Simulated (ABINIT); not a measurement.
# Beyond one shot: PbI2 (P-3m1), part 3 of 3

Wanted: G0W0 and self-consistent gaps of PbI2 (P-3m1), with the cost of the cycles.

ABINIT 10.8.3; PBE and many-body steps on it, plane waves. Known limits of the many-body steps: not at the basis limit; no spin-orbit coupling; coarse k mesh.

So far. Step 10 (evGW, cycle 1): Against G0W0 in ABINIT (3×3×2 mesh, 270 bands, screening to 130.6 eV, Godby-Needs plasmon pole), the gap moves by +0.336 eV. Step 13 (evGW, cycle 2): Against the cycle before, the gap moves by +0.019 eV.

## 15. Screening, 3×3×2 mesh, 270 bands, screening to 130.6 eV

This step: RPA screening on PBE from quasiparticle energies, plane waves, norm-conserving pseudopotentials.

run.abi reads:

```
acell 3*1.0 Angstrom
rprim 
  4.554999999978 0.000000000005 0.000000000000
  -2.277499999993 3.944745714217 0.000000000000
  0.000000000000 0.000000000000 6.977000000000
ntypat 2
znucl 82 53
natom 3
typat 1 2 2
xred 
  0.000000000000 0.000000000000 0.000000000000
  0.333333333333 0.666666666667 0.265000000000
  0.666666666667 0.333333333333 0.735000000000
pp_dirpath "pseudos"
pseudos "Pb.upf, I.upf"
ecut 34
ngkpt 3 3 2
nshiftk 1
shiftk 0 0 0
kptopt 1
chksymbreak 0
istwfk *1
occopt 1
irdwfk 1
optdriver 3
nband 270
ecuteps 4.8
inclvkb 2
awtr 1
symchi 1
irdqps 1
gwcalctyp 10
nqptdm 5
qptdm 
  0.3333333333 0.0000000000 0.0000000000
  0.3333333333 0.3333333333 0.0000000000
  0.0000000000 0.0000000000 0.5000000000
  0.3333333333 0.0000000000 0.5000000000
  0.3333333333 0.3333333333 0.5000000000
indata_prefix "in"
outdata_prefix "out"
tmpdata_prefix "tmp"
```

mrgscr.stdin reads:

```
2
merged
q0_SCR
out_SCR
1
```

Launch:

```sh
OMP_NUM_THREADS=1 mpirun -n 4 abinit run.abi > log; mrgscr < mrgscr.stdin
```

Numbers of over 12 decimals in the logs are rounded to 6 here.

What it wrote:

```text
.Version 10.8.3 of ABINIT. v10.8.2 released Aug 2026.

 Symmetries : space group P-3 m 1 (#164); Bravais hP (primitive hexag.)
[... echo of the input left out ...]
== DATASET  1 ==================================================================
-   mpi_nproc: 4, omp_nthreads: 1 (-1 if OMP is not activated)

--- !DatasetInfo
iteration_state: {dtset: 1, }
dimensions: {natom: 3, nkpt: 6, mband: 270, nsppol: 1, nspinor: 1, nspden: 1, mpw: 8051, }
cutoff_energies: {ecut:  34.0, pawecutdg:  -1.0, }
[...]
q-point number  1        q = ( 0.333333, 0.000000, 0.000000) [r.l.u.]
--------------------------------------------------------------------------------
[... chi0 elements left out ...]
  Average fulfillment of the sum rule on Im[epsilon] for q-point    2 :     77.97  [%]

--------------------------------------------------------------------------------
  q-point number  2        q = ( 0.333333, 0.333333, 0.000000) [r.l.u.]
--------------------------------------------------------------------------------
[... chi0 elements left out ...]
  Average fulfillment of the sum rule on Im[epsilon] for q-point    3 :     75.54  [%]

 [... 3 further q-points ...]
```

It took 1.7 min on 4 MPI ranks of Arm Neoverse V1, shared host; peak memory 1.8 GiB; 6.8 min of CPU time.

This step gave:

* plasma frequency: 28.14 eV
* plane waves in the screening matrix: 439

This screening reads the quasiparticle levels of the cycle before.

## 16. evGW, cycle 3

This step: evGW on PBE, plane waves, norm-conserving pseudopotentials.

run.abi: that of step 15 with these lines changed.

```diff
@@ -24,12 +24,10 @@
 irdwfk 1
-optdriver 3
+optdriver 4
 nband 270
-ecuteps 4.8
-inclvkb 2
-awtr 1
-symchi 1
-irdqps 1
 gwcalctyp 10
-nqptdm 5
-qptdm 
+ecutsigx 34
+symsigma 1
+nkptgw 6
+kptgw 
+  0.0000000000 0.0000000000 0.0000000000
   0.3333333333 0.0000000000 0.0000000000
@@ -39,2 +37,13 @@
   0.3333333333 0.3333333333 0.5000000000
+bdgw 
+  30 40
+  30 40
+  30 40
+  30 40
+  30 40
+  30 40
+ecuteps 4.8
+irdscr 1
+ppmodel 1
+irdqps 1
 indata_prefix "in"
```

Launch:

```sh
OMP_NUM_THREADS=1 mpirun -n 4 abinit run.abi > log
```

What it wrote:

```text
.Version 10.8.3 of ABINIT. v10.8.2 released Aug 2026.

 Symmetries : space group P-3 m 1 (#164); Bravais hP (primitive hexag.)
[... echo of the input left out ...]
== DATASET  1 ==================================================================
-   mpi_nproc: 4, omp_nthreads: 1 (-1 if OMP is not activated)

--- !DatasetInfo
iteration_state: {dtset: 1, }
dimensions: {natom: 3, nkpt: 6, mband: 270, nsppol: 1, nspinor: 1, nspden: 1, mpw: 8051, }
cutoff_energies: {ecut:  34.0, pawecutdg:  -1.0, }
[...]
.  kptgw no:  4; Maximum DeltaE = (  -0.001  -0.000) for band index:  1
.  kptgw no:  5; Maximum DeltaE = (  -0.001   0.000) for band index:  1
.  kptgw no:  6; Maximum DeltaE = (  -0.001  -0.000) for band index: 11

== END DATASET(S) ==============================================================
================================================================================

 -outvars: echo values of variables after computation  --------
           etotal      0.0000000000E+00
            nband         270
             nkpt           6
          spgroup         164
 [... the other variables as echoed above ...]

 Calculation completed.
```

The job ended after 6.1 min (4 MPI ranks; peak memory 2 GiB; 24 min of CPU time).

Numbers from this step:

```yaml
quasiparticle_gap_on_the_mesh: 3.433 eV
gap_of_the_density_functional_on_the_mesh: 2.234 eV
k_of_the_valence_top: 0, 0, 0.5
k_of_the_conduction_bottom: 0, 0, 0.5
least_direct_quasiparticle_gap_on_the_computed_points: 3.433 eV
```

Against the cycle before, the gap moves by +0.000 eV.

## 17. The runs together

Times are wall times on 4 MPI ranks of Arm Neoverse V1, shared host, good to a factor of about two. A run's time includes the screening step that it read.

```tsv
run	mesh	bands	screening cutoff (eV)	DFT gap (eV)	gap on the mesh (eV)	direct (eV)	ε∞ used	time
G0W0	3×3×2	270	130.6	2.234	3.078	3.078	6.09	4 min
evGW0, cycle 1	3×3×2	270	130.6	2.234	3.276	3.276	6.09	9.2 min
evGW0, cycle 2	3×3×2	270	130.6	2.234	3.188	3.188	6.09	9.2 min
evGW0, cycle 3	3×3×2	270	130.6	2.234	3.197	3.197	6.09	9.2 min
evGW, cycle 1	3×3×2	270	130.6	2.234	3.414	3.414	5.14	9.2 min
evGW, cycle 2	3×3×2	270	130.6	2.234	3.433	3.433	5.00	9.2 min
evGW, cycle 3	3×3×2	270	130.6	2.234	3.433	3.433	4.99	9.2 min
```

## 18. Summary of results

* G0W0: 3.078 eV
* evGW0, cycle 1: 3.276 eV
* evGW0, cycle 2: 3.188 eV
* evGW0, cycle 3: 3.197 eV
* evGW, cycle 1: 3.414 eV
* evGW, cycle 2: 3.433 eV
* evGW, cycle 3: 3.433 eV
* known limits: not at the basis limit; no spin-orbit coupling; coarse k mesh

Only the bands that the input lists are updated; the others, empty or deep, keep the functional's energies or take a rigid shift. The evGW loop starts from the last levels of evGW0, so its cycles and time come on top of those. evGW0 ends at 3.20 eV, +0.12 eV from G0W0, after 3 cycles that took 18 min beside the first screening; the last moved the gap by 0.009 eV. evGW ends at 3.43 eV, +0.35 eV from G0W0, after 3 cycles that took 28 min beside the first screening; the last moved the gap by 0.000 eV. The first cycle of evGW0 takes the full correction, without the factor Z, so it overshoots the one-shot value. Bands and cutoff are finite, so the gap is not at the basis limit. The miss can reach some tenths of an eV and take either sign; the mesh is an error of its own. The 3×3×2 mesh is coarse for this cell, which bears on the long-range parts of exchange and screening. Where an edge is built on 6p states of lead, bismuth or thallium, scalar-relativistic gaps usually stand too wide, by a few tenths to over one eV. In the updated screening the q = 0 part is built from Kohn-Sham bands under a rigid shift, the other q from the quasiparticle levels. The many-body steps are scalar-relativistic: spin-orbit coupling is not in them.

[Paths, hosts, dates, memory and timing lines, banners, echoed tables and standing remarks are left out of the program output.]

[Logs are printed without paths, hosts, clocks, repeated set-up lines and the standing remarks that a program may print on its own settings, such as how far it seeks lower states.]

[Runs of the session that timed out or met a known fault of the program may be left out.]

[Hosts, paths, dates, database ids (printed as entryN), source tags and the programs' standing remarks are cut or masked in the printed files.]

[G0W0 gaps are taken among the corrected bands and points alone; a level outside them can change the order at an edge.]

[Where the unnamed code stands beside ABINIT at settings called matched, ABINIT's density can come from a denser mesh and the files from another edition; pairs whose starting gaps differed by over 0.03 eV were left out, so agreement reads better than it is.]
